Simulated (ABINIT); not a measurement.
**RbCl (Pm-3m): G0W0 in ABINIT against the plane-wave cutoff**

How does the gap of RbCl (Pm-3m) converge in the plane-wave cutoff?

Program: ABINIT 10.8.3. Level of theory: LDA and many-body steps on it, plane waves. Results are calculated unless marked as measured.

Most raw output is cut from this account.

**1. Starting point**

Symmetry: Pm-3m, No. 221, cubic system. Conventional cell: a = 3.936 Å, b = 3.936 Å, c = 3.936 Å, α = 90.00°, β = 90.00°, γ = 90.00°. Rb has 8 Cl at 3.41 Å nearest. Nearest to Cl lie 8 Rb at 3.41 Å. Farther neighbours and most contacts between anions are not listed.

The cell and positions are those that the Materials Project relaxed with its own functionals (PBE, PBE+U or r2SCAN), kept fixed. This is not the form that RbCl usually takes at ambient conditions.

**2. Empty states on the mesh, 2×2×2 mesh, 115 bands**

This step: ABINIT 10.8.3; DFT, LDA, plane waves, norm-conserving pseudopotentials.

The sums over transitions need many empty states on a uniform mesh; this step solves for them.

run.abi reads:

```
acell 3*1.0 Angstrom
rprim 
  3.935970510000 0.000000000000 0.000000000000
  0.000000000000 3.935970510000 0.000000000000
  0.000000000000 0.000000000000 3.935970510000
ntypat 2
znucl 37 17
natom 2
typat 1 2
xred 
  0.000000000000 0.000000000000 0.000000000000
  0.500000000000 0.500000000000 0.500000000000
pp_dirpath "pseudos"
pseudos "Rb.upf, Cl.upf"
ecut 24
ngkpt 2 2 2
nshiftk 1
shiftk 0 0 0
kptopt 1
chksymbreak 0
irdden 1
istwfk *1
nband 115
prtvol 0
optdriver 6
gwr_task "HDIAGO"
paral_kgb 0
occopt 1
indata_prefix "in"
outdata_prefix "out"
tmpdata_prefix "tmp"
```

On the command line:

```bash
> OMP_NUM_THREADS=1 mpirun -n 4 abinit run.abi > log
```

Run time: 9.9 s. Hardware: 4 MPI ranks of Arm Neoverse V2, shared host; peak memory 1.4 GiB; 39 s of CPU time.

Numbers from this step:

```yaml
gap: 4.524 eV
k_of_the_valence_top: 0.5, 0.5, 0
k_of_the_conduction_bottom: 0, 0, 0
least_direct_gap: 4.620 eV
k_points_computed: 4
lowest_point_of_the_top_converged_band_above_the_valence_top: 73.7614 eV
```

On this mesh the gap is 4.524 eV.

The density comes from a self-consistent run that is not shown.

**3. Empty states on the mesh, 2×2×2 mesh, 41 bands**

Edit run.abi of step 2 so:

```diff
@@ -14,3 +14,3 @@
 pseudos "Rb.upf, Cl.upf"
-ecut 24
+ecut 14
 ngkpt 2 2 2
@@ -22,3 +22,3 @@
 istwfk *1
-nband 115
+nband 41
 prtvol 0
```

Elapsed: 2.8 s, on 4 MPI ranks; peak memory 0.12 GiB; 11 s of CPU time.

This step gave:

| Property | Result |
| --- | --- |
| gap | 4.555 eV |
| k of the valence top | 0.5, 0.5, 0 |
| k of the conduction bottom | 0, 0, 0 |
| least direct gap | 4.651 eV |
| k points computed | 4 |
| lowest point of the top converged band, above the valence top | 27.85 eV |

On this mesh the gap is 4.555 eV.

**4. Empty states on the mesh, 2×2×2 mesh, 37 bands**

Edit run.abi of step 3 so:

```diff
@@ -14,3 +14,3 @@
 pseudos "Rb.upf, Cl.upf"
-ecut 14
+ecut 19
 ngkpt 2 2 2
@@ -20,10 +20,10 @@
 chksymbreak 0
+iscf -2
 irdden 1
 istwfk *1
-nband 41
+nband 37
+nbdbuf 4
+tolwfr 1e-09
+nstep 60
 prtvol 0
-optdriver 6
-gwr_task "HDIAGO"
-paral_kgb 0
-occopt 1
 indata_prefix "in"
```

Wall time 2.9 s (4 MPI ranks); peak memory 0.07 GiB; 11 s of CPU time.

This step gave:

| Quantity | Value |
| --- | --- |
| gap | 4.524 eV |
| k of the valence top | 0.5, 0.5, 0 |
| k of the conduction bottom | 0, 0, 0 |
| least direct gap | 4.620 eV |
| k points computed | 4 |
| lowest point of the top converged band, above the valence top | 27.71 eV |

On this mesh the gap is 4.524 eV.

**5. Empty states on the mesh, 2×2×2 mesh, 37 bands**

Edit run.abi of step 4 so:

```diff
@@ -14,3 +14,3 @@
 pseudos "Rb.upf, Cl.upf"
-ecut 19
+ecut 30
 ngkpt 2 2 2
```

Elapsed: 4.1 s, on 4 MPI ranks; peak memory 0.26 GiB.

This step gave:

| Quantity | Value |
| --- | --- |
| gap | 4.524 eV |
| k of the valence top | 0.5, 0.5, 0 |
| k of the conduction bottom | 0, 0, 0 |
| least direct gap | 4.621 eV |
| k points computed | 4 |
| lowest point of the top converged band, above the valence top | 27.69 eV |

On this mesh the gap is 4.524 eV.

**6. Screening, 2×2×2 mesh, 33 bands, screening to 106.1 eV**

The RPA dielectric matrix is built and inverted for each q.

This step: RPA screening on LDA, plane waves, norm-conserving pseudopotentials.

Edit run.abi of step 5 so:

```diff
@@ -14,3 +14,3 @@
 pseudos "Rb.upf, Cl.upf"
-ecut 30
+ecut 14
 ngkpt 2 2 2
@@ -20,10 +20,11 @@
 chksymbreak 0
-iscf -2
-irdden 1
 istwfk *1
-nband 37
-nbdbuf 4
-tolwfr 1e-09
-nstep 60
-prtvol 0
+occopt 1
+irdwfk 1
+optdriver 3
+nband 33
+ecuteps 3.9
+inclvkb 2
+awtr 1
+symchi 1
 indata_prefix "in"
```

It took 2 s on 4 MPI ranks; peak memory 0.08 GiB.

This step gave:

```yaml
eps_infinity_with_local_fields_on_this_mesh_along_the_program_s_q_direction: 3.110
the_same_without_local_fields: 3.597
plasma_frequency: 19.02 eV
plane_waves_in_the_screening_matrix: 147
```

Local fields lower ε∞ by 14 %. On a Γ-centred mesh this coarse the value itself is usually too large, while a short band sum pulls it down.

**7. 14 Ha**

This step: G0W0 on LDA, plane waves, norm-conserving pseudopotentials.

Edit run.abi of step 6 so:

```diff
@@ -23,8 +23,17 @@
 irdwfk 1
-optdriver 3
+optdriver 4
 nband 33
+gwcalctyp 0
+ecutsigx 14
+symsigma 1
+nkptgw 2
+kptgw 
+  0.5000000000 0.5000000000 0.0000000000
+  0.0000000000 0.0000000000 0.0000000000
+bdgw 
+  6 10
+  6 11
 ecuteps 3.9
-inclvkb 2
-awtr 1
-symchi 1
+irdscr 1
+ppmodel 1
 indata_prefix "in"
```

Elapsed: 2.2 s, on 4 MPI ranks; peak memory 0.09 GiB; 8.7 s of CPU time.

This step gave:

| Property | Result |
| --- | --- |
| G0W0 gap on the points computed | 7.296 eV |
| starting gap on the mesh | 4.555 eV |
| k of the valence top | 0.5, 0.5, 0 |
| k of the conduction bottom | 0, 0, 0 |
| Z at the valence top | 0.804 |
| Z at the conduction bottom | 0.859 |
| least direct G0W0 gap on the computed points | 7.387 eV |

**8. Screening, 2×2×2 mesh, 33 bands, screening to 106.1 eV**

This step: RPA screening on LDA, plane waves, norm-conserving pseudopotentials.

Edit run.abi of step 7 so:

```diff
@@ -14,3 +14,3 @@
 pseudos "Rb.upf, Cl.upf"
-ecut 14
+ecut 19
 ngkpt 2 2 2
@@ -23,17 +23,8 @@
 irdwfk 1
-optdriver 4
+optdriver 3
 nband 33
-gwcalctyp 0
-ecutsigx 14
-symsigma 1
-nkptgw 2
-kptgw 
-  0.5000000000 0.5000000000 0.0000000000
-  0.0000000000 0.0000000000 0.0000000000
-bdgw 
-  6 10
-  6 11
 ecuteps 3.9
-irdscr 1
-ppmodel 1
+inclvkb 2
+awtr 1
+symchi 1
 indata_prefix "in"
```

It took 2.1 s on 4 MPI ranks; peak memory 0.09 GiB; 8.3 s of CPU time.

This step gave:

- ε∞ with local fields, on this mesh, along the program's q direction: 3.127
- the same without local fields: 3.617
- plasma frequency: 19.02 eV
- plane waves in the screening matrix: 147

**9. 19 Ha**

The self-energy is evaluated for the states that the input lists, and the levels follow from it, in one-shot runs by the linearised quasiparticle equation.

This step: G0W0 on LDA, plane waves, norm-conserving pseudopotentials.

Edit run.abi of step 8 so:

```diff
@@ -23,8 +23,17 @@
 irdwfk 1
-optdriver 3
+optdriver 4
 nband 33
+gwcalctyp 0
+ecutsigx 19
+symsigma 1
+nkptgw 2
+kptgw 
+  0.5000000000 0.5000000000 0.0000000000
+  0.0000000000 0.0000000000 0.0000000000
+bdgw 
+  6 10
+  6 11
 ecuteps 3.9
-inclvkb 2
-awtr 1
-symchi 1
+irdscr 1
+ppmodel 1
 indata_prefix "in"
```

Run time: 2.4 s. Hardware: 4 MPI ranks; peak memory 0.1 GiB; 9.1 s of CPU time.

This step gave:

```
G0W0 gap on the points computed              : 7.259 eV
starting gap on the mesh                     : 4.524 eV
k of the valence top                         : 0.5, 0.5, 0
k of the conduction bottom                   : 0, 0, 0
Z at the valence top                         : 0.803
Z at the conduction bottom                   : 0.858
least direct G0W0 gap on the computed points : 7.351 eV
```

The gap on the mesh goes from 4.52 eV to 7.26 eV, a correction of +2.74 eV.

**10. Screening, 2×2×2 mesh, 33 bands, screening to 106.1 eV**

This step: RPA screening on LDA, plane waves, norm-conserving pseudopotentials.

Edit run.abi of step 9 so:

```diff
@@ -14,3 +14,3 @@
 pseudos "Rb.upf, Cl.upf"
-ecut 19
+ecut 24
 ngkpt 2 2 2
@@ -23,17 +23,8 @@
 irdwfk 1
-optdriver 4
+optdriver 3
 nband 33
-gwcalctyp 0
-ecutsigx 19
-symsigma 1
-nkptgw 2
-kptgw 
-  0.5000000000 0.5000000000 0.0000000000
-  0.0000000000 0.0000000000 0.0000000000
-bdgw 
-  6 10
-  6 11
 ecuteps 3.9
-irdscr 1
-ppmodel 1
+inclvkb 2
+awtr 1
+symchi 1
 indata_prefix "in"
```

The job ended after 2.2 s (4 MPI ranks; peak memory 0.09 GiB; 8.5 s of CPU time).

Numbers from this step:

| Quantity | Value |
| --- | --- |
| ε∞ with local fields, on this mesh, along the program's q direction | 3.127 |
| the same without local fields | 3.616 |
| plasma frequency | 19.02 eV |
| plane waves in the screening matrix | 147 |

**11. 24 Ha**

This step: G0W0 on LDA, plane waves, norm-conserving pseudopotentials.

Edit run.abi of step 10 so:

```diff
@@ -23,8 +23,17 @@
 irdwfk 1
-optdriver 3
+optdriver 4
 nband 33
+gwcalctyp 0
+ecutsigx 24
+symsigma 1
+nkptgw 2
+kptgw 
+  0.5000000000 0.5000000000 0.0000000000
+  0.0000000000 0.0000000000 0.0000000000
+bdgw 
+  6 10
+  6 11
 ecuteps 3.9
-inclvkb 2
-awtr 1
-symchi 1
+irdscr 1
+ppmodel 1
 indata_prefix "in"
```

Elapsed: 2.5 s, on 4 MPI ranks; peak memory 0.11 GiB; 9.5 s of CPU time.

This step gave:

| Item | Value |
| --- | --- |
| G0W0 gap on the points computed | 7.261 eV |
| starting gap on the mesh | 4.524 eV |
| k of the valence top | 0.5, 0.5, 0 |
| k of the conduction bottom | 0, 0, 0 |
| least direct G0W0 gap on the computed points | 7.352 eV |

Against the run before, the gap moves by +0.002 eV.

**12. Screening, 2×2×2 mesh, 33 bands, screening to 106.1 eV**

This step: RPA screening on LDA, plane waves, norm-conserving pseudopotentials.

Edit run.abi of step 11 so:

```diff
@@ -14,3 +14,3 @@
 pseudos "Rb.upf, Cl.upf"
-ecut 24
+ecut 30
 ngkpt 2 2 2
@@ -23,17 +23,8 @@
 irdwfk 1
-optdriver 4
+optdriver 3
 nband 33
-gwcalctyp 0
-ecutsigx 24
-symsigma 1
-nkptgw 2
-kptgw 
-  0.5000000000 0.5000000000 0.0000000000
-  0.0000000000 0.0000000000 0.0000000000
-bdgw 
-  6 10
-  6 11
 ecuteps 3.9
-irdscr 1
-ppmodel 1
+inclvkb 2
+awtr 1
+symchi 1
 indata_prefix "in"
```

Run time: 2.3 s. Hardware: 4 MPI ranks; peak memory 0.1 GiB.

Numbers from this step:

```yaml
eps_infinity_with_local_fields_on_this_mesh_along_the_program_s_q_direction: 3.126
the_same_without_local_fields: 3.615
plasma_frequency: 19.02 eV
plane_waves_in_the_screening_matrix: 147
```

**13. 30 Ha**

This step: G0W0 on LDA, plane waves, norm-conserving pseudopotentials.

Edit run.abi of step 12 so:

```diff
@@ -23,8 +23,17 @@
 irdwfk 1
-optdriver 3
+optdriver 4
 nband 33
+gwcalctyp 0
+ecutsigx 30
+symsigma 1
+nkptgw 2
+kptgw 
+  0.5000000000 0.5000000000 0.0000000000
+  0.0000000000 0.0000000000 0.0000000000
+bdgw 
+  6 10
+  6 11
 ecuteps 3.9
-inclvkb 2
-awtr 1
-symchi 1
+irdscr 1
+ppmodel 1
 indata_prefix "in"
```

The job ended after 2.5 s (4 MPI ranks; peak memory 0.13 GiB; 9.7 s of CPU time).

This step gave:

```
G0W0 gap on the points computed              : 7.261 eV
starting gap on the mesh                     : 4.524 eV
k of the valence top                         : 0.5, 0.5, 0
k of the conduction bottom                   : 0, 0, 0
least direct G0W0 gap on the computed points : 7.352 eV
```

Against the run before, the gap moves by +0.000 eV.

**14. The runs together**

Times are wall times on 4 MPI ranks of Arm Neoverse V2, shared host, good to a factor of about two. A run's time includes the screening step that it read.

```tsv
run	mesh	bands	screening cutoff (eV)	DFT gap (eV)	gap on the mesh (eV)	direct (eV)	ε∞ used	time
14 Ha	2×2×2	33	106.1	4.555	7.296	7.387	3.11	4.2 s
19 Ha	2×2×2	33	106.1	4.524	7.259	7.351	3.13	4.5 s
24 Ha	2×2×2	33	106.1	4.524	7.261	7.352	3.13	4.7 s
30 Ha	2×2×2	33	106.1	4.524	7.261	7.352	3.13	4.8 s
```

**15. What came out**

| Property | Result |
| --- | --- |
| 14 Ha | 7.296 eV |
| 19 Ha | 7.259 eV |
| 24 Ha | 7.261 eV |
| 30 Ha | 7.261 eV |
| known limits | not at the basis limit; no spin-orbit coupling; coarse k mesh |

What this shows: The setting moved: plane-wave cutoff. From 14 Ha to 30 Ha the gap moves by −0.04 eV. It holds to 0.03 eV from 19 Ha on. Bands and screening cutoff are coupled, so a series along one setting does not show full convergence. Bands and cutoff are finite, so the gap is not at the basis limit. The miss can reach some tenths of an eV and take either sign; the mesh is an error of its own. In the G0W0 runs levels were corrected at 2 k points alone, so a gap called «on the mesh» is the least over those, and an edge elsewhere would be missed. The 2×2×2 mesh is coarse for this cell, which bears on the long-range parts of exchange and screening. The many-body steps are scalar-relativistic: spin-orbit coupling is not in them.

[Paths, hosts, dates, memory and timing lines, banners, echoed tables and standing remarks are left out of the program output.]

[Logs are printed without paths, hosts, clocks, repeated set-up lines and the standing remarks that a program may print on its own settings, such as how far it seeks lower states.]

[Runs of the session that timed out or met a known fault of the program may be left out.]

[Hosts, paths, dates, database ids (printed as entryN), source tags and the programs' standing remarks are cut or masked in the printed files.]

[G0W0 gaps are taken among the corrected bands and points alone; a level outside them can change the order at an edge.]

[Where the unnamed code stands beside ABINIT at settings called matched, ABINIT's density can come from a denser mesh and the files from another edition; pairs whose starting gaps differed by over 0.03 eV were left out, so agreement reads better than it is.]
